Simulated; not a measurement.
# YbAl3 (Pm-3m): cost and accuracy of phonon frequencies

Which level is worth its cost for the vibrations of YbAl3 (Pm-3m)?

Method: DFT PBEsol, scalar-relativistic, plane waves, PAW; PAW set soft_1, in the first sound run; inputs show where later runs differ.

Most raw output is cut from this account.

## 1. The starting structure

The structure is cubic, space group Pm-3m (No. 221). Conventional cell: a = 4.292 Å, b = 4.292 Å, c = 4.292 Å, α = 90.00°, β = 90.00°, γ = 90.00°. Nearest to Yb lie 12 Al at 3.03 Å. Nearest to Al lie 4 Yb at 3.03 Å and 8 Al at 3.03 Å. Farther neighbours are not listed.

## 2. Bringing the structure to rest

Harmonic phonons are second derivatives at a point where the forces vanish, and they are wanted at zero stress, so atoms and cell are relaxed first.

Contents of input.yaml:

```yaml
crystal:
  lattice:
    - [4.2921, 0.0, 0.0]
    - [0.0, 4.2921, 0.0]
    - [0.0, 0.0, 4.2921]
  atoms:
    - { symbol: Yb, position: [0.0, 0.0, 0.0] }
    - { symbol: Al, position: [0.0, 0.5, 0.5] }
    - { symbol: Al, position: [0.5, 0.5, 0.0] }
    - { symbol: Al, position: [0.5, 0.0, 0.5] }
kpoints:
  mp_grid: { grid: [10, 10, 10] }
hamiltonian:
  xc: pbesol
  pseudopotentials: { kind: paw, paw: { folder: soft_1 }, xc_functional: pbe }
scf:
  occupations: { method: gaussian, width: 0.1 }
output:
  forces: true
  stress: true
  eigenvalues: true
  write_density: true
  write_potential: true
  elf: true
  volumetric_format: npy
relax:
  adjacent_minimum: "off"
  f_tol: 0.005
  max_steps: 80
  cell: { stress_tol: 0.05 }
```

On the command line:

```
dft run input.yaml --threads 4 --pin off --max-ram 16384MiB --backend cpu --events-out ev --progress --plain --runs-dir out
```

Elapsed: 11 s, on 4 threads of Arm Neoverse V2, shared host; peak memory 0.43 GiB.

The steps of the relaxation:

```
step  energy less that of the first step (eV)  largest force component (eV/Å)  pressure (GPa)  volume (Å³)
   1                                   0.0000                          0.0000           -5.13        79.07
   2                                  -0.0777                          0.0000            3.36        70.07
   3                                  -0.1057                          0.0000           -0.42        73.38
   4                                  -0.1063                          0.0000           -0.03        72.99
  5*                                  -0.1052                          0.0000           -0.04        72.99
```

Relaxation steps marked * repeat the geometry before them on a plane-wave basis chosen anew for their cell, so energy and pressure can jump there.

Forces are held to the 48 operations that the run works with; a distortion that breaks them can't arise in this run.

```
conventional cell, symmetrised  before  after  change
                         a (Å)   4.292  4.179  -2.6 %
                         b (Å)   4.292  4.179  -2.6 %
                         c (Å)   4.292  4.179  -2.6 %
              volume (Å³/atom)   19.77  18.25  -7.7 %
```

The relaxed structure:

```cif
data_structure
_symmetry_space_group_name_H-M 'P 1'
_symmetry_Int_Tables_number 1
_cell_length_a 4.1792
_cell_length_b 4.1792
_cell_length_c 4.1792
_cell_angle_alpha 90.000
_cell_angle_beta 90.000
_cell_angle_gamma 90.000
_cell_volume 72.99
loop_
_atom_site_label
_atom_site_type_symbol
_atom_site_fract_x
_atom_site_fract_y
_atom_site_fract_z
_atom_site_occupancy
Yb1 Yb 0.00000 0.00000 0.00000 1
Al2 Al 0.00000 0.50000 0.50000 1
Al3 Al 0.50000 0.50000 0.00000 1
Al4 Al 0.50000 0.00000 0.50000 1
```

Numbers from this step:

* pressure: -0.03776 GPa
* volume per atom: 18.25 Å³
* gap on the k-mesh: 0 eV

Electrostatic potential energy in the ac plane at fractional y = 0.000, with atoms of Yb and Al within 0.2 Å of it. With pseudopotentials it is smooth inside the atoms' cores, unlike the true potential.

Values in eV, 14 rows by 14 columns, each cell a mean:
```
-50 -49 -34 -11   7  11  13  13  12  10   3 -17 -42 -50
-45 -40 -22  -2   8  11  12  12  12  10   6  -7 -31 -42
-21 -15  -1   6   9   9   9   9   9   9   8   5  -7 -17
  1   4   7   8   8   6   2   1   3   6   8   8   6   3
 10  10  10   9   3  -4  -6  -5  -6  -2   6   9  10  10
 12  12  11   8  -1  -5   5   9   0  -6   3   9  12  12
 13  13  11   8  -4  -2  13  13   9  -5   1   9  12  13
 13  13  11   8  -3  -4  10  13   5  -6   2   9  12  13
 11  11  10   9   2  -5  -4  -2  -5  -4   6   9  11  11
  7   8   9   9   7   2  -3  -4  -1   3   8   9   8   7
-14  -9   2   7   9   9   8   8   8   9   8   6  -2 -11
-37 -32 -14   2   9  10  11  11  11  10   7  -1 -22 -34
-50 -48 -32  -9   8  11  13  13  12  10   4 -15 -40 -49
-50 -50 -37 -14   7  11  13  13  12  10   1 -21 -45 -50
```
Columns run along a (4.2 Å; values clipped at the 3rd and 97th percentile), rows up along c (4.2 Å). Atoms in or near the plane, at fractional coordinates: Yb at (0.00, 0.00), Al at (0.50, 0.50).

Valence density in the ac plane at fractional y = 0.000, with atoms of Yb and Al within 0.2 Å of it. It is the smooth field of the valence electrons, not physical close to the nuclei.

Values in e/Å³, 14 rows by 14 columns, each cell a mean:
```
30 16  3  1  0  0  0  0  0  0  0  1  7 20
 9  6  2  1  0  0  0  0  0  0  0  1  3  7
 1  1  0  0  0  0  0  0  0  0  0  0  1  1
 0  0  0  0  0  0  0  0  0  0  0  0  0  0
 0  0  0  0  0  0  0  0  0  0  0  0  0  0
 0  0  0  0  0  0  0  0  0  0  0  0  0  0
 0  0  0  0  0  0  0  0  0  0  0  0  0  0
 0  0  0  0  0  0  0  0  0  0  0  0  0  0
 0  0  0  0  0  0  0  0  0  0  0  0  0  0
 0  0  0  0  0  0  0  0  0  0  0  0  0  0
 1  1  0  0  0  0  0  0  0  0  0  0  1  1
 4  3  1  0  0  0  0  0  0  0  0  0  2  3
23 13  3  1  0  0  0  0  0  0  0  1  6 16
44 23  4  1  0  0  0  0  0  0  0  1  9 30
```
Columns run along a (4.2 Å), rows up along c (4.2 Å). Atoms in or near the plane, at fractional coordinates: Yb at (0.00, 0.00), Al at (0.50, 0.50).

ELF in the ac plane at fractional y = 0.000, with atoms of Yb and Al within 0.2 Å of it. It is the smooth field of the valence electrons, not physical close to the nuclei.

Values, 14 rows by 14 columns, each cell a mean:
```
0.51 0.68 0.67 0.38 0.10 0.17 0.38 0.43 0.30 0.14 0.16 0.48 0.73 0.63
0.73 0.72 0.55 0.25 0.12 0.26 0.48 0.53 0.41 0.21 0.13 0.33 0.65 0.73
0.52 0.45 0.24 0.13 0.24 0.46 0.63 0.67 0.58 0.40 0.17 0.15 0.33 0.48
0.18 0.15 0.13 0.20 0.42 0.57 0.65 0.67 0.63 0.55 0.32 0.17 0.13 0.16
0.12 0.15 0.28 0.44 0.57 0.49 0.31 0.27 0.37 0.52 0.55 0.40 0.21 0.14
0.27 0.32 0.48 0.61 0.57 0.29 0.06 0.05 0.11 0.37 0.63 0.58 0.41 0.30
0.41 0.46 0.58 0.67 0.56 0.19 0.23 0.63 0.05 0.27 0.67 0.67 0.53 0.43
0.35 0.40 0.55 0.65 0.56 0.23 0.09 0.23 0.06 0.31 0.65 0.63 0.48 0.38
0.15 0.19 0.33 0.50 0.58 0.43 0.23 0.19 0.29 0.49 0.57 0.46 0.26 0.17
0.10 0.10 0.15 0.28 0.50 0.58 0.56 0.56 0.57 0.57 0.42 0.24 0.12 0.10
0.43 0.35 0.19 0.13 0.28 0.50 0.65 0.67 0.61 0.44 0.20 0.13 0.25 0.38
0.70 0.66 0.43 0.19 0.15 0.33 0.55 0.58 0.48 0.28 0.13 0.24 0.55 0.67
0.60 0.71 0.66 0.35 0.10 0.19 0.40 0.46 0.32 0.15 0.15 0.45 0.72 0.68
0.29 0.60 0.70 0.43 0.10 0.15 0.35 0.41 0.27 0.12 0.18 0.52 0.73 0.51
```
Columns run along a (4.2 Å), rows up along c (4.2 Å). Atoms in or near the plane, at fractional coordinates: Yb at (0.00, 0.00), Al at (0.50, 0.50).

In this step the volume went from 19.77 to 18.25 Å³/atom.

## 3. Relaxing to small forces for the phonons

Phonons need a cell at rest on their own settings, so the relaxation is repeated with tight tolerances on forces and stress, using the mesh and the filling of the phonon run that follows.

Contents of input.yaml:

```yaml
crystal:
  lattice:
    - [4.1791978081, 0.0, 0.0]
    - [0.0, 4.1791978081, 0.0]
    - [0.0, 0.0, 4.1791978081]
  atoms:
    - { symbol: Yb, position: [0.0, 0.0, 0.0] }
    - { symbol: Al, position: [0.0, 0.5, 0.5] }
    - { symbol: Al, position: [0.5, 0.5, 0.0] }
    - { symbol: Al, position: [0.5, 0.0, 0.5] }
kpoints:
  mp_grid: { grid: [12, 12, 12] }
hamiltonian:
  xc: pbesol
  pseudopotentials: { kind: paw, paw: { folder: soft_1 }, xc_functional: pbe }
scf:
  occupations: { method: methfessel_paxton, width: 0.2 }
output:
  forces: true
  stress: true
  eigenvalues: true
relax:
  adjacent_minimum: "off"
  f_tol: 0.001
  max_steps: 60
  cell: { stress_tol: 0.01 }
```

It took 9.8 s on 4 threads; peak memory 0.43 GiB; 36 s of CPU time.

Little changed from the start: no atom moved by 0.005 Å and no cell edge by 0.1 %.

Numbers from this step:

```
pressure        : -0.001053 GPa
volume per atom : 18.20 Å³
```

The forces vanish by symmetry and the pressure is -0.001 GPa, within the tolerances set. The cell now holds 18.20 Å³/atom.

## 4. Phonons at this level, cutoff 420 eV, level PBEsol, PAW; PAW set soft 1

Phonons at the base level, against which the other rungs are read.

input.yaml, the sections that differ from step 3:

```yaml
crystal:
  lattice:
    - [4.1754451857, 0.0, 0.0]
    - [0.0, 4.1754451857, 0.0]
    - [0.0, 0.0, 4.1754451857]
  atoms:
    - { symbol: Yb, position: [0.0, 0.0, 0.0] }
    - { symbol: Al, position: [0.0, 0.5, 0.5] }
    - { symbol: Al, position: [0.5, 0.5, 0.0] }
    - { symbol: Al, position: [0.5, 0.0, 0.5] }
output:
  eigenvalues: true
phonons:
  method: dfpt
# kpoints, hamiltonian, scf: as in step 3
# relax: removed
```

It took 54 s on 4 threads; peak memory 1.8 GiB; 3.4 min of CPU time.

This step gave:

```
sum-rule residual before enforcement                    : 6.01e-6 eV/Å²
point group                                             : m-3m
highest optical mode at the zone centre (no LO-TO term) : 267.6 cm⁻¹
lowest optical zone-centre mode                         : 182.1 cm⁻¹
```

Patterns of degenerate modes are one choice out of their space. Modes at Γ, with each element's share of the kinetic energy:

```
mode  frequency (cm⁻¹)  symmetry  Yb %  Al %
   1               0.0  acoustic    68    32
   2               0.0  acoustic    68    32
   3               0.0  acoustic    68    32
   4             182.1       T1u    20    80
   5             182.1       T1u    20    80
   6             182.1       T1u    20    80
   7             239.1       T2u     0   100
   8             239.1       T2u     0   100
   9             239.1       T2u     0   100
  10             267.6       T1u    12    88
  11             267.6       T1u    12    88
  12             267.6       T1u    12    88
```

Displacements in mode 6 (182.1 cm⁻¹), the largest set to 1:
```
Yb1  0.00 -0.19 -0.20
Al2  0.00  0.13  0.14
Al3  0.00  0.13  1.00
Al4  0.00  0.97  0.14
```

Displacements in mode 10 (267.6 cm⁻¹), the largest set to 1:
```
Yb1  0.00 -0.22 -0.04
Al2  0.00  1.00  0.17
Al3  0.00  1.00 -0.10
Al4  0.00 -0.56  0.17
```

Acoustic zeros apart, the lowest mode solved is real, 182 cm⁻¹.

## 5. Relaxation at the next level, cutoff 420 eV, level LDA, PAW; PAW set soft 1

LDA is the simplest rung. It overbinds, so a smaller cell is to be expected. The cell is relaxed at this level first, starting from the base cell; the level goes from PBEsol, PAW; PAW set soft_1 to LDA, PAW; PAW set soft_1.

This step: DFT LDA, scalar-relativistic, plane waves, PAW; PAW set soft_1.

input.yaml, the sections that differ from step 4:

```yaml
hamiltonian:
  xc: lda
  pseudopotentials: { kind: paw, paw: { folder: soft_1 }, xc_functional: pbe }
output:
  forces: true
  stress: true
  eigenvalues: true
relax:
  adjacent_minimum: "off"
  f_tol: 0.001
  max_steps: 60
  cell: { stress_tol: 0.01 }
# crystal, kpoints, scf: as in step 4
# phonons: removed
```

The job ended after 12 s (4 threads; peak memory 0.42 GiB; 46 s of CPU time).

Step by step:

```
step  energy less that of the first step (eV)  largest force component (eV/Å)  pressure (GPa)  volume (Å³)
   1                                   0.0000                          0.0000           -2.40        72.80
   2                                  -0.0089                          0.0000            1.95        68.94
   3                                  -0.0180                          0.0000           -0.10        70.61
   4                                  -0.0180                          0.0000            0.00        70.53
  5*                                  -0.0175                          0.0000           -0.01        70.53
```

Relaxation steps marked * repeat the geometry before them on a plane-wave basis chosen anew for their cell, so energy and pressure can jump there.

The run keeps the 48 symmetry operations that it works with, so distortions that break them were not tested.

```
conventional cell, symmetrised  before  after  change
                         a (Å)   4.175  4.132  -1.0 %
                         b (Å)   4.175  4.132  -1.0 %
                         c (Å)   4.175  4.132  -1.0 %
              volume (Å³/atom)   18.20  17.63  -3.1 %
```

Final coordinates:

```xyz
4
Lattice="4.1316 0.0000 0.0000 0.0000 4.1316 0.0000 0.0000 0.0000 4.1316" Properties=species:S:1:pos:R:3 pbc="T T T"
Yb    0.0000    0.0000    0.0000
Al    0.0000    2.0658    2.0658
Al    2.0658    2.0658    0.0000
Al    2.0658    0.0000    2.0658
```

Numbers from this step:

```
pressure        : -0.008410 GPa
volume per atom : 17.63 Å³
```

The volume is 17.63 Å³/atom, -3.1 % against the base level.

The cell shrank by 3.1 % in volume.

## 6. Phonons at this level, cutoff 420 eV, level LDA, PAW; PAW set soft 1

Phonons at this level's own cell.

input.yaml, the sections that differ from step 5:

```yaml
crystal:
  lattice:
    - [4.1316434891, 0.0, 0.0]
    - [0.0, 4.1316434891, 0.0]
    - [0.0, 0.0, 4.1316434891]
  atoms:
    - { symbol: Yb, position: [0.0, 0.0, 0.0] }
    - { symbol: Al, position: [0.0, 0.5, 0.5] }
    - { symbol: Al, position: [0.5, 0.5, 0.0] }
    - { symbol: Al, position: [0.5, 0.0, 0.5] }
output:
  eigenvalues: true
phonons:
  method: dfpt
# kpoints, hamiltonian, scf: as in step 5
# relax: removed
```

Wall time 53 s (4 threads); peak memory 1.7 GiB.

Patterns of degenerate modes are one choice out of their space. Modes at Γ, with each element's share of the kinetic energy:

```
mode  frequency (cm⁻¹)  symmetry  Yb %  Al %
   1               0.0  acoustic    68    32
   2               0.0  acoustic    68    32
   3               0.0  acoustic    68    32
   4             186.8       T1u    20    80
   5             186.8       T1u    20    80
   6             186.8       T1u    20    80
   7             241.2       T2u     0   100
   8             241.2       T2u     0   100
   9             241.2       T2u     0   100
  10             272.2       T1u    12    88
  11             272.2       T1u    12    88
  12             272.2       T1u    12    88
```

The highest optical mode at the zone centre (no LO-TO term) is 272.2 cm⁻¹, +4.6 cm⁻¹ against the base run, at a volume -3.1 % from the base. Acoustic zeros apart, the lowest mode solved is real, 187 cm⁻¹.

## 7. Relaxation at the next level, cutoff 500 eV, level r2SCAN, PAW; PAW set soft 1

The meta-GGA r2SCAN uses the kinetic energy density and often gives cells nearer experiment than a GGA. The cell is relaxed at this level first, starting from the base cell; the level goes from PBEsol, PAW; PAW set soft_1 to r2SCAN, PAW; PAW set soft_1, with a cutoff of 500 eV.

This step: DFT r2SCAN, scalar-relativistic, plane waves, PAW; PAW set soft_1.

Contents of input.yaml:

```yaml
crystal:
  lattice:
    - [4.1754451857, 0.0, 0.0]
    - [0.0, 4.1754451857, 0.0]
    - [0.0, 0.0, 4.1754451857]
  atoms:
    - { symbol: Yb, position: [0.0, 0.0, 0.0] }
    - { symbol: Al, position: [0.0, 0.5, 0.5] }
    - { symbol: Al, position: [0.5, 0.5, 0.0] }
    - { symbol: Al, position: [0.5, 0.0, 0.5] }
kpoints:
  mp_grid: { grid: [12, 12, 12] }
hamiltonian:
  xc: r2scan
  pseudopotentials: { kind: paw, paw: { folder: soft_1 } }
scf:
  occupations: { method: methfessel_paxton, width: 0.2 }
output:
  forces: true
  stress: true
  eigenvalues: true
relax:
  adjacent_minimum: "off"
  f_tol: 0.001
  max_steps: 60
  cell: { stress_tol: 0.01 }
```

The job ended after 30 s (4 threads; peak memory 0.6 GiB; 1.9 min of CPU time).

(Continued in part 2 of 2.)

[Logs are printed without paths, hosts, clocks, repeated set-up lines and the standing remarks that a program may print on its own settings, such as how far it seeks lower states.]

[Hosts, paths, dates, database ids (printed as entryN), source tags and the programs' standing remarks are cut or masked in the printed files.]
